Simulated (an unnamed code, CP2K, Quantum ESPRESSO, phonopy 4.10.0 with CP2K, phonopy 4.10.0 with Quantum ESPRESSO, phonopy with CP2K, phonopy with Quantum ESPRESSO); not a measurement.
# ZnS (F-43m): what a setting does to phonons from forces

Wanted: convergence of finite-displacement phonons of ZnS (F-43m).

Program: Quantum ESPRESSO 7.5. Level of theory: DFT PBE, scalar-relativistic, plane waves, JTH PAW pseudopotentials (first level). Results are calculated unless marked as measured.

The database entry behind the starting cell differs from later determinations by our own check (about 0.1 % short), so it need not match the best structure at ambient conditions.

## Step 1: Set-up

It takes space group F-43m (No. 216, cubic). Conventional cell: a = 5.404 Å, b = 5.404 Å, c = 5.404 Å, α = 90.00°, β = 90.00°, γ = 90.00°. Zn has 4 S at 2.34 Å nearest. S has 4 Zn at 2.34 Å nearest. Farther neighbours and most contacts between anions are not listed.

As a file:

```cif
data_structure
_symmetry_space_group_name_H-M 'F-43m'
_symmetry_Int_Tables_number 216
_cell_length_a 5.4040
_cell_length_b 5.4040
_cell_length_c 5.4040
_cell_angle_alpha 90.000
_cell_angle_beta 90.000
_cell_angle_gamma 90.000
_cell_volume 157.81
loop_
_atom_site_label
_atom_site_type_symbol
_atom_site_symmetry_multiplicity
_atom_site_Wyckoff_symbol
_atom_site_fract_x
_atom_site_fract_y
_atom_site_fract_z
_atom_site_occupancy
Zn1 Zn 4 d 0.25000 0.25000 0.75000 1
S1 S 4 a 0.00000 0.00000 0.00000 1
```

## Step 2: A probe with smearing

A cheap run with smearing and empty bands tells whether the crystal has a gap, which sets the smearing width and the k meshes later on.

This step: DFT PBE, scalar-relativistic, plane waves, PAW; PAW set soft_1 (unnamed code).

input.yaml

```yaml
crystal:
  lattice:
    - [-2.702, 0.0, 2.702]
    - [0.0, 2.702, 2.702]
    - [-2.702, 2.702, 0.0]
  atoms:
    - { symbol: Zn, position: [0.25, 0.25, 0.25] }
    - { symbol: S, position: [0.0, 0.0, 0.0] }
kpoints:
  mp_grid: { grid: [6, 6, 6] }
hamiltonian:
  xc: pbe
  pseudopotentials: { kind: paw, paw: { folder: soft_1 } }
scf:
  occupations: { method: gaussian, width: 0.1 }
output:
  forces: true
  stress: true
  eigenvalues: true
```

Run with:

```
> dft run input.yaml --threads 4 --pin off --max-ram 9216MiB --backend cpu --events-out ev --progress --plain --runs-dir out
```

Numbers of over 12 decimals in the logs are rounded to 6 here.

Output:

```text
Engine: dft, aarch64-unknown-linux-gnu
Pseudopotentials: kind: paw
Pseudopotential: Zn, paw, valence charge 12, recommended cutoff 420 eV (normal), soft_1/Zn.paw
Pseudopotential: S, paw, valence charge 6, recommended cutoff 420 eV (normal), soft_1/S.paw
Functional definition: PBE
  parameter kappa = 0.804
  parameter beta = 0.066725
  exchange = pbe_x(kappa = kappa, mu = beta*pi^2/3)
  correlation = pbe_c(beta = beta)
Crystal: 2 atoms, lattice volume = 39.454 Å³
Basis set: ecut = 420 eV, 749 PW (Γ), exchange–correlation on 54×54×54 points (8 copies of the dense FFT grid, shifted against one another)
Bands: 13, of which v1, the nominal top of the filled ones, is band 9 counted from 1 (8 counted from 0)
Symmetry: 24 space group operations
Space group: F-43m (ITA 216), of the structure as read, at distance tolerance 3.4e-5 Å
k-points: 16 of 216 (time reversal used)
[...]
E_aug_tail   = -0.000248  (compensation charges beyond the density's cutoff)
  E_ewald      = -1253.379294
  E_smearing   = -0.000000  (= −TS)
  E_closure    = 0.000000  (closes the sum)
  Σ components = -4222.728688   (vs F -4222.728688, Δ=0.00e0)
--- Forces (eV/Å), atoms counted from 1 ---
  atom   1  Zn    -0.00000000     0.00000000     0.00000000
  atom   2  S     -0.00000000    -0.00000000    -0.00000000
  max |Σ_I F_I| component: 3.70e-17 eV/Å
--- Stress (GPa, compression-positive) ---
        1.621437      -0.000000       0.000000
        0.000000       1.621437       0.000000
        0.000000       0.000000       1.621437
  P = ⅓ Tr σ = 1.6214 GPa (16.214 kbar)
--- Band table (eV; the first three rows and the last of 16) ---
  k-point 0: bands = [... 5 lower, -0.0676, 5.7730, 5.7730, 5.7730, 7.8774, 12.1401, 12.1401, 12.1401]
  k-point 1: bands = [... 5 lower, -0.0695, 4.0900, 5.5268, 5.5268, 8.9858, 12.1248, 12.5396, 12.5396]
  k-point 2: bands = [... 5 lower, -0.0559, 1.8824, 5.0982, 5.0982, 9.2002, 12.7863, 12.7863, 13.5878]
  k-point 15: bands = [... 5 lower, 0.2870, 1.1904, 3.1477, 3.1758, 10.6101, 11.1036, 14.7516, 14.7737]
[key lines of the parts left out:]
SCF converged after 7 iterations
Free energy (F): -4222.728688 eV
Fermi energy:    6.827836 eV
```

It took 1.8 s on 4 threads of Arm Neoverse V1, shared host; peak memory 0.29 GiB; 2.7 s of CPU time.

Numbers from this step:

```yaml
pressure: 1.621 GPa
gap_on_the_k_mesh: 2.104 eV
volume_per_atom: 19.73 Å³
```

A gap of 2.1 eV opens on this mesh, so the crystal is taken as an insulator; the start stands at 1.6 GPa.

## Step 3: The level's own cell, Quantum ESPRESSO PBE

A level has its own equilibrium cell, which is sought here; levels that aren't relaxed below take the first one's cell. Plane waves with JTH PAW potentials: the basis doesn't move with the atoms and converges with the cutoff.

This step: DFT PBE, scalar-relativistic, plane waves, JTH PAW pseudopotentials (Quantum ESPRESSO 7.5).

relax.py

```python
import os
import numpy as np
from ase.io import read, write
from ase.calculators.espresso import Espresso, EspressoProfile
from ase.constraints import FixSymmetry
from ase.optimize import BFGS
from ase.filters import FrechetCellFilter

def calculator(label):
    return Espresso(profile=EspressoProfile(command='mpirun -n 4 pw.x -nk 4', pseudo_dir=os.path.abspath('pseudo')), directory=label,
                    pseudopotentials={'Zn': 'Zn.upf', 'S': 'S.upf'}, kpts=(8, 8, 8),
                    input_data=dict(ecutwfc=68.0, ecutrho=340.0, occupations='smearing', smearing='gaussian', degauss=0.002, conv_thr=1e-10,
                                    mixing_beta=0.7, electron_maxstep=200, tprnfor=True, tstress=True))

atoms = read('POSCAR')
atoms.set_constraint(FixSymmetry(atoms, symprec=1e-3))
atoms.calc = calculator('relax')
opt = BFGS(FrechetCellFilter(atoms), trajectory='relax.traj')
if not opt.run(fmax=0.002, steps=80):
    raise RuntimeError('relaxation not converged')
print('cell', atoms.cell.cellpar().round(4), 'volume per atom', round(atoms.get_volume() / len(atoms), 4))
```

POSCAR

```
Zn S 
 1.0000000000000000
    -2.7020000000000000    0.0000000000000000    2.7020000000000000
     0.0000000000000000    2.7020000000000000    2.7020000000000000
    -2.7020000000000000    2.7020000000000000    0.0000000000000000
 Zn  S  
   1   1
Direct
  0.2500000000000000  0.2500000000000000  0.2500000000000000
 -0.0000000000000000  0.0000000000000000 -0.0000000000000000
```

Run with:

```
> python relax.py
```

Output:

```text
[clock times left out]
Step          Energy          fmax
BFGS:    0    -4221.184145        0.193530
BFGS:    1    -4221.185603        0.155267
BFGS:    2    -4221.188436        0.008064
BFGS:    3    -4221.188446        0.003480
BFGS:    4    -4221.188445        0.000685
cell [ 3.8488  3.8488  3.8488 60.     60.     60.    ] volume per atom 20.1579
```

Step by step:

```tsv
step	energy less that of the first step (eV)	volume (Å³)
1	0.0000	39.45
2	-0.0015	39.62
3	-0.0043	40.29
4	-0.0043	40.33
5	-0.0043	40.32
```

```tsv
conventional cell, symmetrised	before	after	change
a (Å)	5.404	5.443	+0.7 %
b (Å)	5.404	5.443	+0.7 %
c (Å)	5.404	5.443	+0.7 %
volume (Å³/atom)	19.73	20.16	+2.2 %
```

The relaxed structure:

```xyz
2
Lattice="-2.7215 0.0000 2.7215 0.0000 2.7215 2.7215 -2.7215 2.7215 0.0000" Properties=species:S:1:pos:R:3 pbc="T T T"
Zn   -1.3608    1.3608    1.3608
S     0.0000    0.0000    0.0000
```

Worked out from the results:

* volume per atom: 20.16 Å³

The cutoff is raised for this step, since the stress converges more slowly than the forces and a low one would shrink the cell.

## Step 4: Forces on displaced atoms, Quantum ESPRESSO PBE (own cell)

At the zone centre all cells move alike, so single atoms of the unit cell are moved, by 0.02 Å along the few directions that symmetry leaves unlike. A plane-wave run of another program serves as the yardstick of the series.

forces.py

```python
import os
import numpy as np
from ase.io import read, write
from ase.calculators.espresso import Espresso, EspressoProfile
from glob import glob

def calculator(label):
    return Espresso(profile=EspressoProfile(command='mpirun -n 4 pw.x -nk 4', pseudo_dir=os.path.abspath('pseudo')), directory=label,
                    pseudopotentials={'Zn': 'Zn.upf', 'S': 'S.upf'}, kpts=(8, 8, 8),
                    input_data=dict(ecutwfc=50.0, ecutrho=250.0, occupations='smearing', smearing='gaussian', degauss=0.002, conv_thr=1e-10,
                                    mixing_beta=0.7, electron_maxstep=200, tprnfor=True, tstress=False))

forces = []
for name in sorted(glob('POSCAR-*')):
    atoms = read(name, format='vasp')
    atoms.calc = calculator(name.replace('POSCAR', 'disp'))
    forces.append(atoms.get_forces())
    print(name, 'energy', round(atoms.get_potential_energy(), 6), 'eV  largest force', round(float(abs(forces[-1]).max()), 5), 'eV/A', flush=True)
np.save('forces.npy', np.array(forces))
```

POSCAR

```
Zn S 
 1.0000000000000000
    -2.7215423999999993    0.0000000000000000    2.7215423999999997
     0.0000000000000000    2.7215423999999957    2.7215423999999993
    -2.7215423999999993    2.7215423999999957    0.0000000000000000
 Zn  S  
   1   1
Direct
  0.2500000000000001  0.2500000000000000  0.2500000000000000
  0.0000000000000000  0.0000000000000000  0.0000000000000000
```

displace.py

```python
import phonopy
from phonopy.interface.calculator import read_crystal_structure, write_supercells_with_displacements

cell, info = read_crystal_structure('POSCAR', interface_mode='vasp')
ph = phonopy.Phonopy(cell, supercell_matrix=[1, 1, 1], primitive_matrix='P')
ph.generate_displacements(distance=0.02)
write_supercells_with_displacements('vasp', ph.supercell, ph.supercells_with_displacements)
ph.save('phonopy_disp.yaml')
print(len(ph.supercells_with_displacements), 'displaced supercells of', len(ph.supercell), 'atoms')
```

Run with:

```
> python displace.py
> python forces.py
```

Output:

```text
POSCAR-001 energy -4221.186431 eV  largest force 0.07555 eV/A
POSCAR-002 energy -4221.186444 eV  largest force 0.07511 eV/A
```

The largest force component is 0.076 eV/Å. The forces are taken at 50 Ry, well under the cutoff of the relaxation, so they carry a larger basis error.

## Step 5: From forces to phonons, Quantum ESPRESSO PBE (own cell)

Forces over shifts give the constants, symmetry fills in the rest, and the drift of the forces is removed so that the acoustic modes vanish at Γ.

phonons.py

```python
import numpy as np
import phonopy

ph = phonopy.load('phonopy_disp.yaml', produce_fc=False, is_nac=False)
f = np.load('forces.npy')
ph.forces = f - f.mean(axis=1, keepdims=True)
ph.produce_force_constants()
ph.symmetrize_force_constants()
ph.run_qpoints([[0, 0, 0]])
print('THz', np.round(ph.qpoints.frequencies[0], 3))
ph.set_irreps([0, 0, 0], degeneracy_tolerance=0.05)
ph.show_irreps()
```

Run with:

```
> python phonons.py
```

Output:

```text
THz [-0.    -0.     0.     7.779  7.779  7.779]

-------------------------------
  Irreducible representations
-------------------------------
q-point: [0. 0. 0.]
Point group: -43m
Point group at q-point: -43m

Original rotation matrices:

     1         2         3         4         5         6
 --------  --------  --------  --------  --------  --------
  1  0  0  -1 -1 -1   0  1  0   0  0  1   0  0  1   1  0  0
  0  1  0   0  0  1   1  0  0  -1 -1 -1  -1 -1 -1   0  1  0
  0  0  1   1  0  0  -1 -1 -1   0  1  0   1  0  0  -1 -1 -1

     7         8         9        10        11        12
 --------  --------  --------  --------  --------  --------
 -1 -1 -1   0  1  0   0  0  1   1  0  0  -1 -1 -1   0  1  0
  0  0  1   1  0  0   0  1  0   0  0  1   1  0  0  -1 -1 -1
  0  1  0   0  0  1  -1 -1 -1   0  1  0   0  0  1   1  0  0

    13        14        15        16        17        18
 --------  --------  --------  --------  --------  --------
  1  0  0  -1 -1 -1   0  1  0   0  0  1  -1 -1 -1   0  1  0
 -1 -1 -1   0  1  0   0  0  1   1  0  0   0  1  0   0  0  1
  0  1  0   0  0  1   1  0  0  -1 -1 -1   1  0  0  -1 -1 -1

    19        20        21        22        23        24
 --------  --------  --------  --------  --------  --------
  0  0  1   1  0  0   0  1  0   0  0  1   1  0  0  -1 -1 -1
  1  0  0  -1 -1 -1  -1 -1 -1   0  1  0   0  0  1   1  0  0
  0  1  0   0  0  1   0  0  1   1  0  0  -1 -1 -1   0  1  0

Transformation matrix:

-0.500  0.000 -0.500
 0.000  0.500  0.500
 0.500  0.500  0.000

Rotation matrices after transformation matrix:

     E        S4        C2        S4        C2        sgd
 --------  --------  --------  --------  --------  --------
  1  0  0   0  1  0  -1  0  0   0 -1  0   1  0  0   0  1  0
  0  1  0  -1  0  0   0 -1  0   1  0  0   0 -1  0   1  0  0
  0  0  1   0  0 -1   0  0  1   0  0 -1   0  0 -1   0  0  1

    C2        sgd       C3        sgd       C3        S4
 --------  --------  --------  --------  --------  --------
 -1  0  0   0 -1  0   0  0  1   0  0 -1   0  0  1   0  0 -1
  0  1  0  -1  0  0   1  0  0   0  1  0  -1  0  0   0 -1  0
  0  0 -1   0  0  1   0  1  0  -1  0  0   0 -1  0   1  0  0

    C3        sgd       C3        S4        C3        S4
 --------  --------  --------  --------  --------  --------
  0  0 -1   0  0  1   0  0 -1   0  0  1   0  1  0  -1  0  0
  1  0  0   0  1  0  -1  0  0   0 -1  0   0  0  1   0  0 -1
  0 -1  0   1  0  0   0  1  0  -1  0  0   1  0  0   0  1  0

    C3        sgd       C3        sgd       C3        S4
 --------  --------  --------  --------  --------  --------
  0 -1  0   1  0  0   0 -1  0   1  0  0   0  1  0  -1  0  0
  0  0  1   0  0 -1   0  0 -1   0  0  1   0  0 -1   0  0  1
 -1  0  0   0 -1  0   1  0  0   0  1  0  -1  0  0   0 -1  0

Character table:

  1 (  -0.000): T2
    ( 3,   0.0) ( 1, 180.0) ( 1, 180.0) ( 1, 180.0) ( 1, 180.0) ( 1,   0.0)
    ( 1, 180.0) ( 1,   0.0) ( 0,   0.0) ( 1,   0.0) ( 0,   0.0) ( 1, 180.0)
    ( 0,   0.0) ( 1,   0.0) ( 0,   0.0) ( 1, 180.0) ( 0,   0.0) ( 1, 180.0)
    ( 0,   0.0) ( 1,   0.0) ( 0,   0.0) ( 1,   0.0) ( 0,   0.0) ( 1, 180.0)

  4 (   7.779): T2
    ( 3,   0.0) ( 1, 180.0) ( 1, 180.0) ( 1, 180.0) ( 1, 180.0) ( 1,   0.0)
    ( 1, 180.0) ( 1,   0.0) ( 0,   0.0) ( 1,   0.0) ( 0,   0.0) ( 1, 180.0)
    ( 0,   0.0) ( 1,   0.0) ( 0,   0.0) ( 1, 180.0) ( 0,   0.0) ( 1, 180.0)
    ( 0,   0.0) ( 1,   0.0) ( 0,   0.0) ( 1,   0.0) ( 0,   0.0) ( 1, 180.0)
```

Numbers from this step:

- highest optical zone-centre mode (no LO-TO term): 259.5 cm⁻¹
- lowest optical zone-centre mode: 259.5 cm⁻¹

No LO-TO term; unit eigenvectors of the mass-weighted matrix. The modes at Γ (shares of kinetic energy by element, %):

```tsv
mode	frequency (cm⁻¹)	symmetry	Zn %	S %
1	0.0	T2	67	33
2	0.0	T2	67	33
3	0.0	T2	67	33
4	259.5	T2	33	67
5	259.5	T2	33	67
6	259.5	T2	33	67
```

Displacements in mode 6 (259.5 cm⁻¹), the largest set to 1:
```
Zn1  0.00  0.34 -0.49
S2   0.00 -0.69  1.00
```

The lowest optical mode at Γ lies at 259 cm⁻¹.

## Step 6: Forces on displaced atoms, cutoff 900 Ry

The cutoff sets the plane-wave basis or, with atomic orbitals, the real-space grid on which the energy ripples as atoms move; second derivatives magnify both errors, so it is scanned. Gaussian orbitals (DZVP-MOLOPT-SR-GTH) carry the states and a plane-wave grid the density; both limit the forces.

This step: DFT PBE, Gaussian and plane waves, DZVP-MOLOPT-SR-GTH basis, GTH pseudopotentials (CP2K 2026.2).

forces.py

```python
import os
import numpy as np
from ase.io import read, write
from ase.units import Rydberg
from ase.calculators.cp2k import CP2K
from glob import glob

INP = '''&FORCE_EVAL
 &DFT
  &XC
   &XC_FUNCTIONAL PBE
   &END
  &END
  &MGRID
   REL_CUTOFF 60
  &END
  &QS
   EPS_DEFAULT 1E-12
  &END
  &KPOINTS
   SCHEME MONKHORST-PACK 8 8 8
   GAMMA_CENTERED T
  &END
  &SCF
   EPS_SCF 2E-8
   SCF_GUESS ATOMIC
   ADDED_MOS 8
   &DIAGONALIZATION
   &END
   &MIXING
    METHOD BROYDEN_MIXING
    ALPHA 0.2
    NBUFFER 10
   &END
   &SMEAR
    METHOD FERMI_DIRAC
    ELECTRONIC_TEMPERATURE 300
   &END
  &END
 &END
&END'''

def calculator(label):
    return CP2K(command='mpirun -n 4 cp2k.psmp -s', label=label, xc=None, basis_set='DZVP-MOLOPT-SR-GTH', basis_set_file='BASIS_MOLOPT',
                potential_file='GTH_POTENTIALS', pseudo_potential='GTH-PBE', cutoff=900 * Rydberg, max_scf=200,
                stress_tensor=False, print_level='MEDIUM', inp=INP)

forces = []
for name in sorted(glob('POSCAR-*')):
    atoms = read(name, format='vasp')
    atoms.calc = calculator(name.replace('POSCAR', 'disp'))
    forces.append(atoms.get_forces())
    print(name, 'energy', round(atoms.get_potential_energy(), 6), 'eV  largest force', round(float(abs(forces[-1]).max()), 5), 'eV/A', flush=True)
    atoms.calc.close()
np.save('forces.npy', np.array(forces))
```

POSCAR is that of step 4.

displace.py is that of step 4.

Run with:

```
> python displace.py
> python forces.py
```

Output:

```text
POSCAR-001 energy -1926.539141 eV  largest force 0.07992 eV/A
POSCAR-002 energy -1926.539105 eV  largest force 0.07991 eV/A
```

The largest force component is 0.080 eV/Å.

## Step 7: Force constants by phonopy, cutoff 900 Ry

phonons.py is that of step 5.

Run with:

```
> python phonons.py
```

Output:

```text
THz [-0.     0.     0.     7.997  7.997  7.997]

-------------------------------
  Irreducible representations
-------------------------------
q-point: [0. 0. 0.]
Point group: -43m
Point group at q-point: -43m

Original rotation matrices:

     1         2         3         4         5         6
 --------  --------  --------  --------  --------  --------
  1  0  0  -1 -1 -1   0  1  0   0  0  1   0  0  1   1  0  0
  0  1  0   0  0  1   1  0  0  -1 -1 -1  -1 -1 -1   0  1  0
  0  0  1   1  0  0  -1 -1 -1   0  1  0   1  0  0  -1 -1 -1

     7         8         9        10        11        12
 --------  --------  --------  --------  --------  --------
[...]
13        14        15        16        17        18
 --------  --------  --------  --------  --------  --------
[...]
19        20        21        22        23        24
[...]
Transformation matrix:

-0.500  0.000 -0.500
 0.000  0.500  0.500
 0.500  0.500  0.000

Rotation matrices after transformation matrix:

     E        S4        C2        S4        C2        sgd
[...]
C2        sgd       C3        sgd       C3        S4
[...]
C3        sgd       C3        S4        C3        S4
 --------  --------  --------  --------  --------  --------
[...]
C3        sgd       C3        sgd       C3        S4
 --------  --------  --------  --------  --------  --------
[...]
0  0  1   0  0 -1   0  0 -1   0  0  1   0  0 -1   0  0  1
 -1  0  0   0 -1  0   1  0  0   0  1  0  -1  0  0   0 -1  0

Character table:

  1 (  -0.000): T2
    ( 3,   0.0) ( 1, 180.0) ( 1, 180.0) ( 1, 180.0) ( 1, 180.0) ( 1,   0.0)
    ( 1, 180.0) ( 1,   0.0) ( 0,   0.0) ( 1,   0.0) ( 0,   0.0) ( 1, 180.0)
    ( 0,   0.0) ( 1,   0.0) ( 0,   0.0) ( 1, 180.0) ( 0,   0.0) ( 1, 180.0)
[...]
4 (   7.997): T2
[...]
( 0,   0.0) ( 1,   0.0) ( 0,   0.0) ( 1, 180.0) ( 0,   0.0) ( 1, 180.0)
    ( 0,   0.0) ( 1,   0.0) ( 0,   0.0) ( 1,   0.0) ( 0,   0.0) ( 1, 180.0)
```

The highest optical mode goes from 259 cm⁻¹ in the first run to 267 cm⁻¹ in the same cell.

## Step 8: The two compared: Quantum ESPRESSO PBE JTH PAW 50 (own cell) and CP2K PBE DZVP-MOLOPT-SR-GTH 900

Both runs label their modes, so like is set beside like.

Worked out from the results:

* root-mean-square difference: 7.28 cm⁻¹
* largest difference: 7.28 cm⁻¹

Optical modes, paired by symmetry label. Frequencies side by side, by row:

```tsv
q (reciprocal lattice)	mode	Quantum ESPRESSO PBE JTH PAW 50 (own cell) (cm⁻¹)	CP2K PBE DZVP-MOLOPT-SR-GTH 900 (cm⁻¹)
0 0 0	4	259.5	266.8
0 0 0	5	259.5	266.8
0 0 0	6	259.5	266.8
```

The largest difference on the solved modes is 7.3 cm⁻¹, 2.8 % of the first level's highest frequency, on a mode that goes from 259 to 267 cm⁻¹.

## Step 9: Displaced cells, cutoff 150 Ry

forces.py, as its differences from that of step 6:

```diff
@@ -44,3 +44,3 @@
     return CP2K(command='mpirun -n 4 cp2k.psmp -s', label=label, xc=None, basis_set='DZVP-MOLOPT-SR-GTH', basis_set_file='BASIS_MOLOPT',
-                potential_file='GTH_POTENTIALS', pseudo_potential='GTH-PBE', cutoff=900 * Rydberg, max_scf=200,
+                potential_file='GTH_POTENTIALS', pseudo_potential='GTH-PBE', cutoff=150 * Rydberg, max_scf=200,
                 stress_tensor=False, print_level='MEDIUM', inp=INP)
```

POSCAR is that of step 6.

displace.py is that of step 6.

Run with:

```
> python displace.py
> python forces.py
```

Output:

```text
POSCAR-001 energy -1926.685484 eV  largest force 5.65254 eV/A
POSCAR-002 energy -1926.576031 eV  largest force 0.12201 eV/A
```

The largest force components lie between 0.12 and 5.7 eV/Å. Moving one of two atoms equals moving the other the opposite way, so to first order the two forces should match; they don't, which points to a grid ripple or an electronic state that jumps, and the modes from them can't be trusted. The forces don't sum to zero: up to 5.7 eV/Å is left over, a ripple of the grid that the frequencies inherit.

[end of part 1 of 2]

[Host names and launcher messages were left out of these logs when they were recorded.]

[Logs are printed without paths, hosts, clocks, repeated set-up lines and the standing remarks that a program may print on its own settings, such as how far it seeks lower states.]

[Hosts, paths, dates, database ids (printed as entryN), source tags and the programs' standing remarks are cut or masked in the printed files.]
